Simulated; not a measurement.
**Surface bands of Ir(111), 11 layers**

Aim: the slab bands of Ir(111), 11 layers, with their weight on the outer layers.

Method: plane-wave DFT, PBE, built-in PAW, in the first sound run; inputs show where later runs differ.

Experimental background.

For Ir (clean (111) face, a compiled value), “Anisotropic work function of elemental crystals” (2019, arxiv:1902.07811) quotes earlier work: work function (clean (111) face, a compiled value) 5.78 eV.

### Step 1. The starting structure

The cell holds 11 atoms: 11 Ir. Its edges and angles: a = 2.715 Å, b = 2.715 Å, c = 40.170 Å, α = 90.0°, β = 90.0°, γ = 60.0°. Vacuum lies along c.

### Step 2. Relaxation

The structure is relaxed first, because levels and dipoles at a surface follow the positions of the outer atoms.

File input.yaml:

```yaml
crystal:
  lattice:
    - [2.7152900398, 0.0, 0.0]
    - [1.3576450199, 2.3515101531, 0.0]
    - [0.0, 0.0, 40.1702503369]
  atoms:
    - { symbol: Ir, position: [0.6666666667, 0.6666666667, 0.2240464006] }
    - { symbol: Ir, position: [0.0, 0.0, 0.2792371205] }
    - { symbol: Ir, position: [0.3333333333, 0.3333333333, 0.3344278404] }
    - { symbol: Ir, position: [0.6666666667, 0.6666666667, 0.3896185602] }
    - { symbol: Ir, position: [0.0, 0.0, 0.4448092801] }
    - { symbol: Ir, position: [0.3333333333, 0.3333333333, 0.5] }
    - { symbol: Ir, position: [0.6666666667, 0.6666666667, 0.5551907199] }
    - { symbol: Ir, position: [0.0, 0.0, 0.6103814398] }
    - { symbol: Ir, position: [0.3333333333, 0.3333333333, 0.6655721596] }
    - { symbol: Ir, position: [0.6666666667, 0.6666666667, 0.7207628795] }
    - { symbol: Ir, position: [0.0, 0.0, 0.7759535994] }
kpoints:
  mp_grid: { grid: [18, 18, 1] }
hamiltonian:
  xc: pbe
scf:
  occupations: { method: fermi_dirac, width: 0.1 }
  convergence: { dr2_threshold: 1.0e-08 }
efield:
  axis: 3
  dipole_correction: true
  ramp_position: 0.97
  ramp_width: 0.06
relax:
  f_tol: 0.01
  max_steps: 60
  constraints: [{ sites: [3, 4, 5, 6, 7] }]
output:
  write_potential: true
  write_density: true
  volumetric_format: npy
```

Launch:

```bash
dft run input.yaml --threads 4 --pin off --max-ram 12288MiB --backend cpu --events-out ev --progress --plain --runs-dir out
```

Numbers of over 12 decimals in the logs are rounded to 6 here.

Output:

```text
Engine: dft, x86_64-unknown-linux-gnu
Pseudopotentials: kind: paw
Pseudopotential: Ir, paw, valence charge 17, recommended cutoff 420 eV (normal), Ir.paw
Functional definition: PBE
  parameter kappa = 0.804
  parameter beta = 0.066725
  exchange = pbe_x(kappa = kappa, mu = beta*pi^2/3)
  correlation = pbe_c(beta = beta)
Crystal: 11 atoms, lattice volume = 256.488 Å³
Basis set: ecut = 420 eV, 5049 PW (Γ), exchange–correlation on 40×40×540 points (8 copies of the dense FFT grid, shifted against one another)
Bands: 113, of which v1, the nominal top of the filled ones, is band 94 counted from 1 (93 counted from 0)
Symmetry: 6 space group operations
k-points: 37 of 324 (time reversal used)
Non-local potential: Ir, projectors of the file, l = 0: 3, l = 1: 2, l = 2: 2, l = 3: 1
PAW form: soft (Blöchl's): semilocal exchange-correlation on the pseudo side does not see the compensation charge
PAW one-centre angular grid: Ir, 590 points (default); XC on 64 Gauss nodes
Initial density: superposition of atomic densities (neutral atoms: chi_scale 0, normalization atom), corrected by the library's trained network
Initial wavefunctions: pseudopotential atomic-orbital guess
Functional: x = pbe(κ = 0.804, μ = 0.219515), c = pbe(β = 0.066725)
SCF iter   1: F=—  HF=-131286.798705 eV  |F-HF|=—  |Δ(HF+E_count)|=         —  Δρ=1.31e-2  dr2=2.04e1  ethr=1.77e-3  p=0.000 e·Å  D=7.32e-13 V/Å  ΔV_dip=-0.00 eV  dr2_dipole=1.07e-8  V_vac-E_F(+/−)=5.07/5.07 eV  ⟨swp⟩=7.3  Hψ=17356  notcnv=0  defer=67
efield: sawtooth ramp at fractional position 0.9700 (set: `efield.ramp_position`, or a place that a band, a saddle search or an elastic batch's reference lends), width 0.0600; the density the first Hamiltonian is built on has a dipole p = 0.000 e·Å; the dipole correction subtracts the counter field D = 7.32e-13 V/Å, which shifts the + side's vacuum level by -0.00 eV against the − side's; the planar-averaged density in the ramp window peaks in size at 1.8e-5 e/Å³
preconditioner: auto → LDOS  [metal: Δε(μ)=0.008 eV  Ē_g=6.834 eV  σ=0.100 eV  W_gap=0.02  n_scr=32 (ndim 8)  ℏωp=23.1 eV  f_vac=0.365  D(μ)=10.55/eV (n_scr^D=76)  β→1.0]
SCF iter   2: F=—  HF=-131286.708691 eV  |F-HF|=—  |Δ(HF+E_count)|=   9.00e-2  Δρ=2.93e-3  dr2=2.80e-1  ethr=1.77e-3  p=0.000 e·Å  D=3.58e-5 V/Å  ΔV_dip=-0.00 eV  dr2_dipole=8.48e-7  V_vac-E_F(+/−)=5.46/5.46 eV  ⟨swp⟩=1.6  Hψ=4849  notcnv=0  defer=91
SCF iter   3: F=—  HF=-131286.705391 eV  |F-HF|=—  |Δ(HF+E_count)|=   3.30e-3  Δρ=1.18e-3  dr2=2.45e-2  ethr=1.50e-4  p=-0.000 e·Å  D=-2.44e-5 V/Å  ΔV_dip=0.00 eV  dr2_dipole=4.05e-6  V_vac-E_F(+/−)=5.52/5.52 eV  ⟨swp⟩=1.8  Hψ=4648  notcnv=0  defer=100
SCF iter   4: F=—  HF=-131286.703960 eV  |F-HF|=—  |Δ(HF+E_count)|=   1.43e-3  Δρ=1.61e-4  dr2=4.10e-4  ethr=1.31e-5  p=0.000 e·Å  D=3.95e-6 V/Å  ΔV_dip=-0.00 eV  dr2_dipole=5.79e-7  V_vac-E_F(+/−)=5.50/5.50 eV  ⟨swp⟩=1.9  Hψ=5712  notcnv=0  defer=100
SCF iter   5: F=—  HF=-131286.703999 eV  |F-HF|=—  |Δ(HF+E_count)|=   3.89e-5  Δρ=6.07e-5  dr2=2.81e-5  ethr=2.19e-7  p=0.000 e·Å  D=3.09e-6 V/Å  ΔV_dip=-0.00 eV  dr2_dipole=8.68e-9  V_vac-E_F(+/−)=5.51/5.51 eV  ⟨swp⟩=2.9  Hψ=7920  notcnv=0  defer=100
SCF iter   6: F=—  HF=-131286.704009 eV  |F-HF|=—  |Δ(HF+E_count)|=   1.02e-5  Δρ=3.13e-5  dr2=7.10e-6  ethr=1.50e-8  p=0.000 e·Å  D=2.21e-7 V/Å  ΔV_dip=-0.00 eV  dr2_dipole=1.23e-10  V_vac-E_F(+/−)=5.51/5.51 eV  ⟨swp⟩=2.6  Hψ=7258  notcnv=0  defer=100
SCF iter   7: F=—  HF=-131286.704261 eV  |F-HF|=—  |Δ(HF+E_count)|=   2.52e-4  Δρ=1.09e-5  dr2=7.17e-7  ethr=3.79e-9  p=0.000 e·Å  D=2.24e-7 V/Å  ΔV_dip=-0.00 eV  dr2_dipole=3.14e-10  V_vac-E_F(+/−)=5.51/5.51 eV  ⟨swp⟩=2.3  Hψ=6263  notcnv=0  defer=100
SCF iter   8: F=—  HF=-131286.704261 eV  |F-HF|=—  |Δ(HF+E_count)|=   6.89e-8  Δρ=3.83e-6  dr2=1.06e-7  ethr=3.84e-10  p=0.000 e·Å  D=2.05e-7 V/Å  ΔV_dip=-0.00 eV  dr2_dipole=3.11e-10  V_vac-E_F(+/−)=5.51/5.51 eV  ⟨swp⟩=2.2  Hψ=6744  notcnv=0  defer=100
SCF iter   9: F=-131286.704261 eV  HF=-131286.704261 eV  |F-HF|=1.77e-8  |Δ(HF+E_count)|=  8.73e-10  Δρ=1.20e-6  dr2=8.57e-9  ethr=5.35e-12  p=0.000 e·Å  D=1.63e-7 V/Å  ΔV_dip=-0.00 eV  dr2_dipole=9.53e-11  V_vac-E_F(+/−)=5.51/5.51 eV  ⟨swp⟩=8.9  Hψ=33387  notcnv=0
SCF 1 converged in 9 iterations: F = -131286.704261 eV  dr2 = 8.57e-9
  greatest PAW one-centre occupation: 1.000 electrons in one spin orbital (limit 2), on the Ir atom at site 2 (counted from 0), in its partial waves of l = 0
relax step   1: F+E_penalty+E_count = -131286.70426093 eV  Δ(F+E_penalty+E_count) = +0.000e0 eV  max|allowed force component| = 3.275e-1 eV/Å  Δτ_max = 0.0000 Å  (9 SCF iters, accepted)
Initial density: handed on by an earlier stage of this run
Initial wavefunctions: those handed on with the density
iter 1 solved again at ethr=1.42e-4 eV; its pass at ethr=3.10e-3 eV (dr2=2.66e-1 eV) is discarded
SCF iter   1: F=—  HF=-131286.699468 eV  |F-HF|=—  |Δ(HF+E_count)|=         —  Δρ=8.42e-3  dr2=2.52e-1  ethr=1.42e-4  p=0.000 e·Å  D=1.63e-7 V/Å  ΔV_dip=-0.00 eV  dr2_dipole=1.46e-9  V_vac-E_F(+/−)=5.52/5.52 eV  ⟨swp⟩=2.0  Hψ=16206  notcnv=0  defer=107
efield: sawtooth ramp at fractional position 0.9700 (set: `efield.ramp_position`, or a place that a band, a saddle search or an elastic batch's reference lends), width 0.0600; the density the first Hamiltonian is built on has a dipole p = 0.000 e·Å; the dipole correction subtracts the counter field D = 1.63e-7 V/Å, which shifts the + side's vacuum level by -0.00 eV against the − side's; the planar-averaged density in the ramp window peaks in size at 3.8e-6 e/Å³
preconditioner: auto → LDOS  [metal: Δε(μ)=0.004 eV  Ē_g=6.787 eV  σ=0.100 eV  W_gap=0.01  n_scr=32 (ndim 8)  ℏωp=23.1 eV  f_vac=0.361  D(μ)=10.70/eV (n_scr^D=88)  β→1.0]
SCF iter   2: F=—  HF=-131286.697457 eV  |F-HF|=—  |Δ(HF+E_count)|=   2.01e-3  Δρ=1.90e-3  dr2=2.98e-2  ethr=1.35e-4  p=0.000 e·Å  D=4.48e-6 V/Å  ΔV_dip=-0.00 eV  dr2_dipole=1.22e-6  V_vac-E_F(+/−)=5.50/5.50 eV  ⟨swp⟩=2.5  Hψ=6059  notcnv=0  defer=107
SCF iter   3: F=—  HF=-131286.700419 eV  |F-HF|=—  |Δ(HF+E_count)|=   2.96e-3  Δρ=1.99e-3  dr2=3.40e-2  ethr=1.59e-5  p=-0.000 e·Å  D=-2.31e-5 V/Å  ΔV_dip=0.00 eV  dr2_dipole=1.71e-6  V_vac-E_F(+/−)=5.52/5.52 eV  ⟨swp⟩=2.9  Hψ=8741  notcnv=0  defer=107
SCF iter   4: F=—  HF=-131286.692360 eV  |F-HF|=—  |Δ(HF+E_count)|=   8.06e-3  Δρ=2.23e-4  dr2=3.83e-4  ethr=1.59e-5  p=-0.000 e·Å  D=-2.84e-7 V/Å  ΔV_dip=0.00 eV  dr2_dipole=3.96e-8  V_vac-E_F(+/−)=5.51/5.51 eV  ⟨swp⟩=2.4  Hψ=6626  notcnv=0  defer=107
[...]
SCF iter   7: F=—  HF=-131286.724567 eV  |F-HF|=—  |Δ(HF+E_count)|=   1.48e-6  Δρ=5.73e-6  dr2=2.40e-7  ethr=5.04e-10  p=-0.000 e·Å  D=-2.89e-7 V/Å  ΔV_dip=0.00 eV  dr2_dipole=6.88e-10  V_vac-E_F(+/−)=5.51/5.51 eV  ⟨swp⟩=2.8  Hψ=6810  notcnv=0  defer=114
SCF iter   8: F=—  HF=-131286.724568 eV  |F-HF|=—  |Δ(HF+E_count)|=   2.79e-8  Δρ=2.11e-6  dr2=1.45e-8  ethr=1.28e-10  p=-0.000 e·Å  D=-1.69e-7 V/Å  ΔV_dip=0.00 eV  dr2_dipole=3.70e-12  V_vac-E_F(+/−)=5.51/5.51 eV  ⟨swp⟩=2.6  Hψ=6689  notcnv=0  defer=114
SCF iter   9: F=-131286.724568 eV  HF=-131286.724568 eV  |F-HF|=3.67e-9  |Δ(HF+E_count)|=   2.99e-8  Δρ=5.91e-7  dr2=2.47e-9  ethr=5.35e-12  p=0.000 e·Å  D=2.25e-8 V/Å  ΔV_dip=-0.00 eV  dr2_dipole=1.98e-11  V_vac-E_F(+/−)=5.51/5.51 eV  ⟨swp⟩=10.9  Hψ=29695  notcnv=0
SCF 3 converged in 9 iterations: F = -131286.724568 eV  dr2 = 2.47e-9
relax step   3: F+E_penalty+E_count = -131286.72456754 eV  Δ(F+E_penalty+E_count) = -2.031e-2 eV  max|allowed force component| = 1.660e-2 eV/Å  Δτ_max = 0.0509 Å  (9 SCF iters, accepted)
SCF iter   1: F=—  HF=-131286.724456 eV  |F-HF|=—  |Δ(HF+E_count)|=         —  Δρ=3.89e-4  dr2=2.37e-3  ethr=3.17e-6  p=0.000 e·Å  D=2.25e-8 V/Å  ΔV_dip=-0.00 eV  dr2_dipole=9.03e-12  V_vac-E_F(+/−)=5.51/5.51 eV  ⟨swp⟩=2.8  Hψ=7684  notcnv=0  defer=116
efield: sawtooth ramp at fractional position 0.9700 (set: `efield.ramp_position`, or a place that a band, a saddle search or an elastic batch's reference lends), width 0.0600; the density the first Hamiltonian is built on has a dipole p = 0.000 e·Å; the dipole correction subtracts the counter field D = 2.25e-8 V/Å, which shifts the + side's vacuum level by -0.00 eV against the − side's; the planar-averaged density in the ramp window peaks in size at 3.3e-8 e/Å³
preconditioner: auto → LDOS  [metal: Δε(μ)=0.008 eV  Ē_g=6.820 eV  σ=0.100 eV  W_gap=0.02  n_scr=32 (ndim 8)  ℏωp=23.1 eV  f_vac=0.364  D(μ)=10.79/eV (n_scr^D=88)  β→1.0]
SCF iter   2: F=—  HF=-131286.724451 eV  |F-HF|=—  |Δ(HF+E_count)|=   4.75e-6  Δρ=1.32e-4  dr2=1.54e-4  ethr=1.27e-6  p=-0.000 e·Å  D=-2.82e-7 V/Å  ΔV_dip=0.00 eV  dr2_dipole=1.66e-8  V_vac-E_F(+/−)=5.51/5.51 eV  ⟨swp⟩=2.0  Hψ=5607  notcnv=0  defer=116
SCF iter   3: F=—  HF=-131286.724467 eV  |F-HF|=—  |Δ(HF+E_count)|=   1.55e-5  Δρ=1.55e-4  dr2=2.28e-4  ethr=8.24e-8  p=-0.000 e·Å  D=-8.20e-8 V/Å  ΔV_dip=0.00 eV  dr2_dipole=6.41e-8  V_vac-E_F(+/−)=5.51/5.51 eV  ⟨swp⟩=3.0  Hψ=9171  notcnv=0  defer=116
SCF iter   4: F=—  HF=-131286.724426 eV  |F-HF|=—  |Δ(HF+E_count)|=   4.05e-5  Δρ=1.68e-5  dr2=2.20e-6  ethr=8.24e-8  p=0.000 e·Å  D=2.20e-7 V/Å  ΔV_dip=-0.00 eV  dr2_dipole=1.39e-10  V_vac-E_F(+/−)=5.51/5.51 eV  ⟨swp⟩=2.0  Hψ=5971  notcnv=0  defer=116
SCF iter   5: F=—  HF=-131286.724585 eV  |F-HF|=—  |Δ(HF+E_count)|=   1.59e-4  Δρ=3.67e-6  dr2=4.80e-8  ethr=1.18e-9  p=0.000 e·Å  D=9.74e-8 V/Å  ΔV_dip=-0.00 eV  dr2_dipole=3.54e-10  V_vac-E_F(+/−)=5.51/5.51 eV  ⟨swp⟩=3.1  Hψ=8411  notcnv=0  defer=116
SCF iter   6: F=—  HF=-131286.724585 eV  |F-HF|=—  |Δ(HF+E_count)|=   1.38e-7  Δρ=1.60e-6  dr2=1.76e-8  ethr=5.35e-12  p=0.000 e·Å  D=3.33e-8 V/Å  ΔV_dip=-0.00 eV  dr2_dipole=3.43e-11  V_vac-E_F(+/−)=5.51/5.51 eV  ⟨swp⟩=11.2  Hψ=32383  notcnv=0
SCF iter   7: F=-131286.724586 eV  HF=-131286.724586 eV  |F-HF|=1.22e-9  |Δ(HF+E_count)|=   1.59e-8  Δρ=5.13e-7  dr2=1.66e-9  ethr=5.35e-12  p=0.000 e·Å  D=3.24e-8 V/Å  ΔV_dip=-0.00 eV  dr2_dipole=2.87e-12  V_vac-E_F(+/−)=5.51/5.51 eV  ⟨swp⟩=10.2  Hψ=29056  notcnv=0
SCF 4 converged in 7 iterations: F = -131286.724586 eV  dr2 = 1.66e-9
relax step   4: F+E_penalty+E_count = -131286.72458551 eV  Δ(F+E_penalty+E_count) = -1.797e-5 eV  max|allowed force component| = 8.538e-3 eV/Å  Δτ_max = 0.0048 Å  (7 SCF iters, accepted)
NSCF: frozen V_eff on 37 k-points
the band table was solved once a step of the walk had ended and its energy, with any forces and stress, was formed, with the checks that follow a solve (20581 applications of the Hamiltonian). They found nothing against the state; the energy, forces and stress were not computed again (output.eigenvalues in the input reference)
WARN: The output density's exchange-correlation potential varies sharply where the density is thin. Do not read a vacuum level from v_tot or v_xc, or from such a field of the output density. On a cell that repeats whose density bears no net charge and no dipole along the vacuum's axis use v_es (v_loc + v_h of the components); under efield.dipole_correction with no amplitude use v_es + v_field, which holds any externa [...]
SCF converged after 7 iterations
Free energy (F): -131286.724586 eV
Harris-Foulkes:  -131286.724586 eV  (|F-HF|=1.22e-9)
Internal energy: -131286.363830 eV  (E = F + TS)
E sigma→0 (E₀):  -131286.544208 eV
Entropy (-TS):   -0.360755 eV (-32.796 meV/atom)
Fermi energy:    13.477719 eV
Dipole field:    D = -0.000002 V/Å  (p = -0.000003 e·Å, saw-weighted, corrected)
Work function:   Φ+ = 5.5069 eV   Φ− = 5.5069 eV
Levels:          The Fermi level and band energies are counted from a zero that moves with the ramp; work functions are not
--- Per-component energies (eV) ---
  E_band       = -3186.539868
  E_kinetic    = 6849.119017
  E_local      = -521367.901208  (includes V_loc(G=0)·N_el)
  E_nonlocal   = 799.715222
  E_hartree    = 258190.674621
  E_xc         = -2945.650139
  E_vxc        = -3298.291399  (∫ρ·V_xc dr)
  E_paw        = -101457.413137  (= ΣΔE_a)
  E_vpaw       = -2550.527969  (= ΣTr[D̂ρ^β])
  E_aug_tail   = 0.000603  (compensation charges beyond the density's cutoff)
  E_efield     = 0.000000  (sawtooth field / dipole correction)
  E_vefield    = 0.000000  (∫n·V_field dr)
  E_ewald      = 228645.091190
  E_smearing   = -0.360755  (= −TS)
  E_closure    = -0.000000  (closes the sum)
  Σ components = -131286.724586   (vs F -131286.724586, Δ=0.00e0)
--- Forces (eV/Å), atoms counted from 1 ---
  atom   1  Ir     0.00000000    -0.00000000     0.00388970
  atom   2  Ir     0.00000000    -0.00000000     0.00233584
  atom   3  Ir     0.00000000     0.00000000     0.00851058
  atom   4  Ir    -0.00000000     0.00000000    -0.32971149
  atom   5  Ir    -0.00000000    -0.00000000    -0.05324339
  atom   6  Ir     0.00000000    -0.00000000     0.00000342
  atom   7  Ir     0.00000000     0.00000000     0.05324060
  atom   8  Ir     0.00000000     0.00000000     0.32973184
  atom   9  Ir    -0.00000000    -0.00000000    -0.00853807
  atom  10  Ir     0.00000000     0.00000000    -0.00232341
  atom  11  Ir    -0.00000000     0.00000000    -0.00389532
  max |Σ_I F_I| component: 2.99e-7 eV/Å
--- Band table (eV; the first three rows and the last of 37) ---
  k-point 0: bands = [... 90 lower, 12.2015, 12.2976, 12.2976, 12.3065, 12.3065, 12.4522, 12.4522, 12.7438, ... 15 higher]
  k-point 1: bands = [... 90 lower, 12.1232, 12.2531, 12.2890, 12.3522, 12.3865, 12.5123, 12.5299, 12.7447, ... 15 higher]
  k-point 2: bands = [... 90 lower, 11.9132, 11.9831, 12.1201, 12.1727, 12.2616, 12.4089, 12.4625, 12.6047, ... 15 higher]
  k-point 36: bands = [... 90 lower, 13.6182, 13.6904, 13.6904, 13.8562, 13.9191, 13.9191, 14.0567, 14.0729, ... 15 higher]
--- Relaxed structure (4 steps of the walk, 3 accepted, 0 SCFs on fresh bases) ---
  F+E_penalty+E_count = -131286.72458551 eV   max|allowed force component| = 8.538e-3 eV/Å
  atoms:
    - { symbol: Ir, position: [0.666667, 0.666667, 0.223115] }
    - { symbol: Ir, position: [-2.5816168756239357e-18, 0, 0.277876] }
    - { symbol: Ir, position: [0.333333, 0.333333, 0.333430] }
    - { symbol: Ir, position: [0.666667, 0.666667, 0.3896185602] }
    - { symbol: Ir, position: [0.0, 0.0, 0.4448092801] }
    - { symbol: Ir, position: [0.333333, 0.333333, 0.5] }
    - { symbol: Ir, position: [0.666667, 0.666667, 0.5551907199] }
    - { symbol: Ir, position: [0.0, 0.0, 0.6103814398] }
    - { symbol: Ir, position: [0.333333, 0.333333, 0.666570] }
    - { symbol: Ir, position: [0.666667, 0.666667, 0.722124] }
    - { symbol: Ir, position: [1.7666655807423915e-18, 0, 0.776885] }
```

Wall time 78 s (4 threads of Intel Xeon Gold 6455B (Sapphire Rapids), shared host); peak memory 1.4 GiB; 5 min of CPU time.

Step by step:

```tsv
step	energy less that of the first step (eV)	largest force component (eV/Å)
1	0.0000	0.3275
2	0.0117	0.4244
3	-0.0203	0.0166
4	-0.0203	0.0085
```

Relaxation step 2 was tried and not accepted.

The run keeps the 6 symmetry operations that it works with, so distortions that break them were not tested.

The atoms that moved most (Å):

```tsv
atom	dx	dy	dz	length
Ir10	0.000	0.000	0.055	0.055
Ir2	0.000	0.000	-0.055	0.055
Ir9	0.000	0.000	0.040	0.040
Ir3	0.000	0.000	-0.040	0.040
Ir11	0.000	0.000	0.037	0.037
Ir1	0.000	0.000	-0.037	0.037
```

Numbers from this step:

```
energy at zero smearing   : -131286.5442 eV
work function, upper face : 5.507 eV
```

The relaxation took 4 steps and lowered the energy by 0.020 eV; the largest force on the free atoms ends at 0.0085 eV/Å.

The work function of the upper face is 5.51 eV.

(Continued in part 2 of 3.)

[Logs are printed without paths, hosts, clocks, repeated set-up lines and the standing remarks that a program may print on its own settings, such as how far it seeks lower states.]

[Hosts, paths, dates, database ids (printed as entryN), source tags and the programs' standing remarks are cut or masked in the printed files.]

[Maps of the electrostatic potential energy from the program leave out the sawtooth potential of an applied field or a dipole correction, so their vacuum need not be flat; planar profiles and work functions include it.]
